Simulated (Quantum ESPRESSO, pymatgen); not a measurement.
## TiO2 (Rutile): is the PBE cell converged?

A determination of TiO2 (Rutile) (American Mineralogist 80 448 1995; from the Crystallography Open Database) has the symmetry P4_2/mnm by its coordinates and, in the standard setting, a = 4.5922 Å, c = 2.9574 Å, at 300 K. Of 7 other database entries left by a screen for date, conditions and known doubts (one for each paper, copies merged, outliers from papers on other subjects dropped), 7 agree within 0.3 % on the edges; their volumes differ by -0.1 to +0.1 %. The database also has entries of this formula in I4_1/amd, Pbca and Pbcn, which weren't examined. The calculations give a static lattice, without the thermal and zero-point expansion that the measured cell holds, so a cell somewhat smaller than measured can be the better one. Before PBE is judged against this, how far do numerical settings move its result?

Program: Quantum ESPRESSO 7.5. Level of theory: plane-wave DFT, scalar-relativistic, without spin-orbit coupling; levels PBE, program as each step says. Results are calculated unless marked as measured.

## 1. The structure

The structure is tetragonal, space group P4_2/mnm (No. 136). The conventional cell has a = 4.592 Å, b = 4.592 Å, c = 2.957 Å, α = 90.00°, β = 90.00°, γ = 90.00°. Nearest to Ti lie 6 O at 1.95 to 1.98 Å. Nearest to O lie 3 Ti at 1.95 to 1.98 Å. Farther neighbours and most contacts between anions are not listed.

## 2. PBE, the base run (Quantum ESPRESSO, GBRV 1.5 ultrasoft)

PBE is the base level; it sets the cell against which the other runs are read. The cutoff is 544 eV.

pw.in reads:

```
&control
  calculation = 'vc-relax'
  pseudo_dir = './'
  outdir = './tmp'
  disk_io = 'none'
  tstress = .true.
  tprnfor = .true.
  forc_conv_thr = 3.89e-04
  etot_conv_thr = 1.0e-4
  nstep = 60
/
&system
  ibrav = 0
  nat = 6
  ntyp = 2
  ecutwfc = 40
  ecutrho = 240
  occupations = 'smearing'
  smearing = 'fd'
  degauss = 0.00367
/
&electrons
  conv_thr = 3.0e-08
  mixing_beta = 0.4
  electron_maxstep = 120
/
&ions
/
&cell
  press_conv_thr = 0.15
/
ATOMIC_SPECIES
  Ti 47.867 ti_pbe_v1.4.uspp.F.UPF
  O 15.999 o_pbe_v1.2.uspp.F.UPF
CELL_PARAMETERS angstrom
  4.59220000 0.00000000 0.00000000
  0.00000000 4.59220000 0.00000000
  0.00000000 0.00000000 2.95740000
ATOMIC_POSITIONS crystal
  Ti 0.00000000 0.00000000 0.00000000
  Ti 0.50000000 0.50000000 0.50000000
  O 0.30496000 0.30496000 0.00000000
  O 0.19504000 0.80496000 0.50000000
  O 0.69504000 0.69504000 0.00000000
  O 0.80496000 0.19504000 0.50000000
K_POINTS automatic
  6 6 9 0 0 0
```

Launch:

```console
$ OMP_NUM_THREADS=1 mpirun -n 8 pw.x -nk 8 -in pw.in > pw.x.log
```

The program printed:

```text
Program PWSCF v.7.5 starts

     This program is part of the open-source Quantum ESPRESSO suite
     for quantum simulation of materials; please cite
         "P. Giannozzi et al., J. Phys.:Condens. Matter 21 395502 (2009);
         "P. Giannozzi et al., J. Phys.:Condens. Matter 29 465901 (2017);
         "P. Giannozzi et al., J. Chem. Phys. 152 154105 (2020);
          URL
     in publications or presentations arising from this work. More details at

     Parallel version (MPI & OpenMP), running on       8 processor cores
     Number of MPI processes:                 8
     Threads/MPI process:                     1

     MPI processes distributed on     1 nodes
     64876 MiB available memory on the printing compute node when the environment starts

     Current dimensions of program PWSCF are:
     Max number of different atomic species (ntypx) = 10
     Max number of k-points (npk) =  40000
     Max angular momentum in pseudopotentials (lmaxx) =  4
     Message from routine setup:
     using ibrav=0 with symmetry is DISCOURAGED, use correct ibrav instead

     K-points division:     npool     =       8
     Subspace diagonalization in iterative solution of the eigenvalue problem:
     a serial algorithm will be used

     G-vector sticks info
     --------------------
     sticks:   dense  smooth     PW     G-vecs:    dense   smooth      PW
     Sum        1441     965    293                26419    14419    2465

     Using Slab Decomposition

     bravais-lattice index     =            0
     lattice parameter (alat)  =       8.6780  a.u.
     unit-cell volume          =     420.8703 (a.u.)^3
     number of atoms/cell      =            6
     number of atomic types    =            2
     number of electrons       =        48.00
     number of Kohn-Sham states=           29
     kinetic-energy cutoff     =      40.0000  Ry
     charge density cutoff     =     240.0000  Ry
     scf convergence threshold =      3.0E-08
     mixing beta               =       0.4000
     number of iterations used =            8  plain     mixing
     energy convergence thresh.=      1.0E-04
     force convergence thresh. =      3.9E-04
     press convergence thresh. =      1.5E-01
     Exchange-correlation= SLA  PW   PBE  PBE
                           (   1   4   3   4   0   0   0)
     nstep                     =           60

     celldm(1)=   8.678000  celldm(2)=   0.000000  celldm(3)=   0.000000
     celldm(4)=   0.000000  celldm(5)=   0.000000  celldm(6)=   0.000000

     crystal axes: (cart. coord. in units of alat)
               a(1) = (   1.000000   0.000000   0.000000 )
               a(2) = (   0.000000   1.000000   0.000000 )
               a(3) = (   0.000000   0.000000   0.644005 )

     reciprocal axes: (cart. coord. in units 2 pi/alat)
               b(1) = (  1.000000  0.000000  0.000000 )
               b(2) = (  0.000000  1.000000  0.000000 )
               b(3) = (  0.000000  0.000000  1.552783 )

     PseudoPot. # 1 for Ti read from file:
     ./ti_pbe_v1.4.uspp.F.UPF
     Pseudo is Ultrasoft + core correction, Zval = 12.0
     Generated by new atomic code, or converted to UPF format
     Using radial grid of  851 points,  6 beta functions with:
                l(1) =   0
                l(2) =   0
                l(3) =   1
                l(4) =   1
                l(5) =   2
                l(6) =   2
     Q(r) pseudized with  6 coefficients,  rinner =    1.000   1.000   1.000
                                                       1.000   1.000

     PseudoPot. # 2 for O  read from file:
     ./o_pbe_v1.2.uspp.F.UPF
     Pseudo is Ultrasoft + core correction, Zval =  6.0
     Generated by new atomic code, or converted to UPF format
     Using radial grid of  737 points,  5 beta functions with:
                l(1) =   0
                l(2) =   0
                l(3) =   1
                l(4) =   1
[...]
Q(r) pseudized with  8 coefficients,  rinner =    0.900   0.900   0.900
                                                       0.900   0.900

     atomic species   valence    mass     pseudopotential
     Ti               12.00    47.86700     Ti( 1.00)
     O                 6.00    15.99900     O ( 1.00)

     16 Sym. Ops., with inversion, found ( 8 have fractional translation)

   Cartesian axes

     site n.     atom                  positions (alat units)
         1        Ti     tau(   1) = (   0.0000000   0.0000000   0.0000000  )
         2        Ti     tau(   2) = (   0.5000000   0.5000000   0.3220025  )
         3        O      tau(   3) = (   0.3049600   0.3049600   0.0000000  )
         4        O      tau(   4) = (   0.1950400   0.8049600   0.3220025  )
         5        O      tau(   5) = (   0.6950400   0.6950400   0.0000000  )
         6        O      tau(   6) = (   0.8049600   0.1950400   0.3220025  )

     number of k points=    50  Fermi-Dirac smearing, width (Ry)=  0.0037
     [... k-point list left out ...]

     Dense  grid:    26419 G-vectors     FFT dimensions: (  48,  48,  30)

     Smooth grid:    14419 G-vectors     FFT dimensions: (  36,  36,  24)

     Estimated max dynamical RAM per process >      40.51 MB

     Estimated total dynamical RAM >     278.89 MB

     Check: negative core charge=   -0.000008

[...]
b(1) = (  0.988530  0.000000  0.000000 )
               b(2) = (  0.000000  0.988530  0.000000 )
               b(3) = (  0.000000  0.000000  1.548718 )

     PseudoPot. # 1 for Ti read from file:
     ./ti_pbe_v1.4.uspp.F.UPF
     Pseudo is Ultrasoft + core correction, Zval = 12.0
     Generated by new atomic code, or converted to UPF format
     Using radial grid of  851 points,  6 beta functions with:
[...]
Q(r) pseudized with  6 coefficients,  rinner =    1.000   1.000   1.000
                                                       1.000   1.000

     PseudoPot. # 2 for O  read from file:
     ./o_pbe_v1.2.uspp.F.UPF
     Pseudo is Ultrasoft + core correction, Zval =  6.0
     Generated by new atomic code, or converted to UPF format
     Using radial grid of  737 points,  5 beta functions with:
                l(1) =   0
                l(2) =   0
                l(3) =   1
                l(4) =   1
                l(5) =   2
     Q(r) pseudized with  8 coefficients,  rinner =    0.900   0.900   0.900
                                                       0.900   0.900

     atomic species   valence    mass     pseudopotential
     Ti               12.00    47.86700     Ti( 1.00)
     O                 6.00    15.99900     O ( 1.00)

     16 Sym. Ops., with inversion, found ( 8 have fractional translation)

   Cartesian axes

     site n.     atom                  positions (alat units)
         1        Ti     tau(   1) = (   0.0000000   0.0000000  -0.0000000  )
         2        Ti     tau(   2) = (   0.5058015   0.5058015   0.3228476  )
         3        O      tau(   3) = (   0.3086223   0.3086223  -0.0000000  )
         4        O      tau(   4) = (   0.1971792   0.8144238   0.3228476  )
         5        O      tau(   5) = (   0.7029808   0.7029808  -0.0000000  )
         6        O      tau(   6) = (   0.8144238   0.1971792   0.3228476  )

     number of k points=    50  Fermi-Dirac smearing, width (Ry)=  0.0037
     [... k-point list left out ...]

     Dense  grid:    27195 G-vectors     FFT dimensions: (  48,  48,  30)

     Smooth grid:    14747 G-vectors     FFT dimensions: (  36,  36,  24)

     Estimated max dynamical RAM per process >      41.78 MB

     Estimated total dynamical RAM >     287.79 MB

     Check: negative core charge=   -0.000008

     Initial potential from superposition of free atoms

     starting charge      45.9999, renormalised to      48.0000

[...]
Starting wfcs are   36 randomized atomic wfcs

[...]
per-process dynamical memory:    35.4 Mb

     Self-consistent Calculation

[...]
total energy              =    -368.45052751 Ry
[...]
iteration # 11     ecut=    40.00 Ry     beta= 0.40
     Davidson diagonalization with overlap
     ethr =  1.39E-09,  avg # of iterations =  3.5

[...]
total cpu time spent up to now is       49.0 secs

     total energy              =    -368.45052779 Ry
     estimated scf accuracy    <       0.00000039 Ry

     iteration # 12     ecut=    40.00 Ry     beta= 0.40
     Davidson diagonalization with overlap
     ethr =  8.11E-10,  avg # of iterations =  1.1

[...]
total cpu time spent up to now is       49.5 secs

     total energy              =    -368.45052779 Ry
     estimated scf accuracy    <       0.00000008 Ry

     iteration # 13     ecut=    40.00 Ry     beta= 0.40
     Davidson diagonalization with overlap
     ethr =  1.58E-10,  avg # of iterations =  3.2

     negative rho (up, down):  2.807E-03 0.000E+00

     total cpu time spent up to now is       50.2 secs

     total energy              =    -368.45052782 Ry
     estimated scf accuracy    <       0.00000002 Ry

     iteration # 14     ecut=    40.00 Ry     beta= 0.40
     Davidson diagonalization with overlap
     ethr =  3.42E-11,  avg # of iterations =  1.0

     negative rho (up, down):  2.807E-03 0.000E+00

     total cpu time spent up to now is       50.7 secs

     total energy              =    -368.45052782 Ry
     estimated scf accuracy    <          5.5E-09 Ry

     iteration # 15     ecut=    40.00 Ry     beta= 0.40
     Davidson diagonalization with overlap
     ethr =  1.15E-11,  avg # of iterations =  2.6

     negative rho (up, down):  2.807E-03 0.000E+00

     total cpu time spent up to now is       51.3 secs

     End of self-consistent calculation
     [... eigenvalues left out ...]
     the Fermi energy is     9.6394 ev

!    total energy              =    -368.45052782 Ry
     estimated scf accuracy    <          4.4E-12 Ry
     smearing contrib. (-TS)   =      -0.00000000 Ry
     internal energy E=F+TS    =    -368.45052782 Ry

     The total energy is F=E-TS. E is the sum of the following terms:
     one-electron contribution =    -128.67923113 Ry
     hartree contribution      =      87.30535501 Ry
     xc contribution           =     -65.21739674 Ry
     ewald contribution        =    -261.85925496 Ry

     convergence has been achieved in  15 iterations

     negative rho (up, down):  2.807E-03 0.000E+00

     Forces acting on atoms (cartesian axes, Ry/au):

[...]
atom    2 type  1   force =     0.00000000    0.00000000    0.00000000
     atom    3 type  2   force =     0.00005168    0.00005168    0.00000000
     atom    4 type  2   force =    -0.00005168    0.00005168   -0.00000000
     atom    5 type  2   force =    -0.00005168   -0.00005168    0.00000000
     atom    6 type  2   force =     0.00005168   -0.00005168    0.00000000

     Total force =     0.000146     Total SCF correction =     0.000001

     Computing stress (Cartesian axis) and pressure

     negative rho (up, down):  2.807E-03 0.000E+00
          total   stress  (Ry/bohr**3)                   (kbar)     P=        0.46
   0.00000350   0.00000000   0.00000000            0.51        0.00        0.00
   0.00000000   0.00000350   0.00000000            0.00        0.51        0.00
   0.00000000   0.00000000   0.00000244            0.00        0.00        0.36

     Message from routine punch:
     Nothing written, as per user request (disk_io='none')

     [... timings left out ...]
=------------------------------------------------------------------------------=
   JOB DONE.
=------------------------------------------------------------------------------=
```

It took 52 s on 8 MPI ranks of Arm Neoverse V1, shared host; peak memory 0.6 GiB; 7 min of CPU time.

Relaxation path:

| step | energy less that of the first step (eV) | largest force (eV/Å) | volume (Å³) |
| --- | --- | --- | --- |
| 1 | 0.0000 | 0.1097 | 62.37 |
| 2 | -0.0256 | 0.0754 | 64.23 |
| 3 | -0.0285 | 0.0307 | 63.92 |
| 4 | -0.0291 | 0.0117 | 63.90 |
| 5 | -0.0293 | 0.0049 | 63.96 |
| 6 | -0.0293 | 0.0034 | 63.99 |
| 7 | -0.0293 | 0.0019 | 63.99 |
| 8 | -0.0305 | 0.0019 | 63.99 |

| conventional cell, symmetrised | before | after | change |
| --- | --- | --- | --- |
| a (Å) | 4.592 | 4.645 | +1.2 % |
| b (Å) | 4.592 | 4.645 | +1.2 % |
| c (Å) | 2.957 | 2.965 | +0.3 % |
| volume (Å³/atom) | 10.39 | 10.66 | +2.6 % |

The relaxed structure:

```cif
data_structure
_symmetry_space_group_name_H-M 'P 1'
_symmetry_Int_Tables_number 1
_cell_length_a 4.6455
_cell_length_b 4.6455
_cell_length_c 2.9652
_cell_angle_alpha 90.000
_cell_angle_beta 90.000
_cell_angle_gamma 90.000
_cell_volume 63.99
loop_
_atom_site_label
_atom_site_type_symbol
_atom_site_fract_x
_atom_site_fract_y
_atom_site_fract_z
_atom_site_occupancy
Ti1 Ti 0.00000 0.00000 0.00000 1
Ti2 Ti 0.50000 0.50000 0.50000 1
O3 O 0.30508 0.30508 0.00000 1
O4 O 0.19492 0.80508 0.50000 1
O5 O 0.69492 0.69492 0.00000 1
O6 O 0.80508 0.19492 0.50000 1
```

Quantum ESPRESSO ends a cell relaxation with one calculation on a basis chosen anew, whose energy isn't comparable with those of the walk. The program keeps the symmetry of the start, so no distortion to lower symmetry was tested.

Conventional cell: a = 4.6455 Å (+1.16 %), c = 2.9652 Å (+0.26 %); volume 10.665 Å³ an atom.

PBE: volume error +2.6 %.

## 3. PBE, k-mesh 3×3×4

This run takes the base input with another k-mesh, to see whether the cell has converged in Brillouin-zone sampling.

Edit pw.in of step 2 so:

```diff
@@ -46,2 +46,2 @@
 K_POINTS automatic
-  6 6 9 0 0 0
+  3 3 4 0 0 0
```

The program printed:

```text
[banner, memory and clock lines left out]
Program PWSCF v.7.5 starts

          URL

     Message from routine setup:
     using ibrav=0 with symmetry is DISCOURAGED, use correct ibrav instead

     G-vector sticks info

     bravais-lattice index     =            0
     lattice parameter (alat)  =       8.6780  a.u.
     unit-cell volume          =     420.8703 (a.u.)^3
     number of atoms/cell      =            6
[...]
Computing stress (Cartesian axis) and pressure

     negative rho (up, down):  2.807E-03 0.000E+00
          total   stress  (Ry/bohr**3)                   (kbar)     P=        0.47
[...]
0.00000000   0.00000352   0.00000000            0.00        0.52        0.00
   0.00000000   0.00000000   0.00000257            0.00        0.00        0.38

     Message from routine punch:
     Nothing written, as per user request (disk_io='none')

     [... timings left out ...]
[key lines of the parts left out:]
!    total energy              =    -368.44951147 Ry
the Fermi energy is     9.6559 ev
convergence has been achieved in  15 iterations
```

Wall time 20 s (8 MPI ranks); peak memory 0.57 GiB; 2.7 min of CPU time.

Conventional cell: a = 4.6423 Å (+1.09 %), c = 2.9687 Å (+0.38 %); volume 10.663 Å³ an atom.

PBE, k-mesh 3×3×4: volume error +2.6 %, against +2.6 % for PBE; the edges move by 0.12 % at most.

## 4. PBE, cutoff 735 eV

This run takes the base input with another plane-wave cutoff, for wavefunctions and density alike. Stress converges more slowly with the basis than energy does, so cells feel a low cutoff first.

Edit pw.in of step 3 so:

```diff
@@ -15,4 +15,4 @@
   ntyp = 2
-  ecutwfc = 40
-  ecutrho = 240
+  ecutwfc = 54
+  ecutrho = 324
   occupations = 'smearing'
@@ -46,2 +46,2 @@
 K_POINTS automatic
-  3 3 4 0 0 0
+  6 6 9 0 0 0
```

The program printed:

```text
[banner, memory and clock lines left out]
Program PWSCF v.7.5 starts

          URL

     Message from routine setup:
     using ibrav=0 with symmetry is DISCOURAGED, use correct ibrav instead

     G-vector sticks info

     bravais-lattice index     =            0
     lattice parameter (alat)  =       8.6780  a.u.
     unit-cell volume          =     420.8703 (a.u.)^3
     number of atoms/cell      =            6
[...]
Computing stress (Cartesian axis) and pressure

     negative rho (up, down):  1.831E-03 0.000E+00
          total   stress  (Ry/bohr**3)                   (kbar)     P=        0.11
[...]
0.00000000   0.00000065   0.00000000            0.00        0.10        0.00
   0.00000000   0.00000000   0.00000085            0.00        0.00        0.12

     Message from routine punch:
     Nothing written, as per user request (disk_io='none')

     [... timings left out ...]
[key lines of the parts left out:]
!    total energy              =    -368.45287531 Ry
the Fermi energy is     9.6557 ev
convergence has been achieved in  16 iterations
```

Wall time 95 s (8 MPI ranks); peak memory 0.75 GiB.

Conventional cell: a = 4.6439 Å (+1.13 %), c = 2.9644 Å (+0.24 %); volume 10.655 Å³ an atom.

PBE, cutoff 735 eV: volume error +2.5 %, against +2.6 % for PBE; the edges move by 0.03 % at most.

(Continued in part 2 of 2.)

[Logs are printed without paths, hosts, clocks, repeated set-up lines and the standing remarks that a program may print on its own settings, such as how far it seeks lower states.]

[Hosts, paths, dates, database ids (printed as entryN), source tags and the programs' standing remarks are cut or masked in the printed files.]

[Quantum ESPRESSO's closing line is left out.]
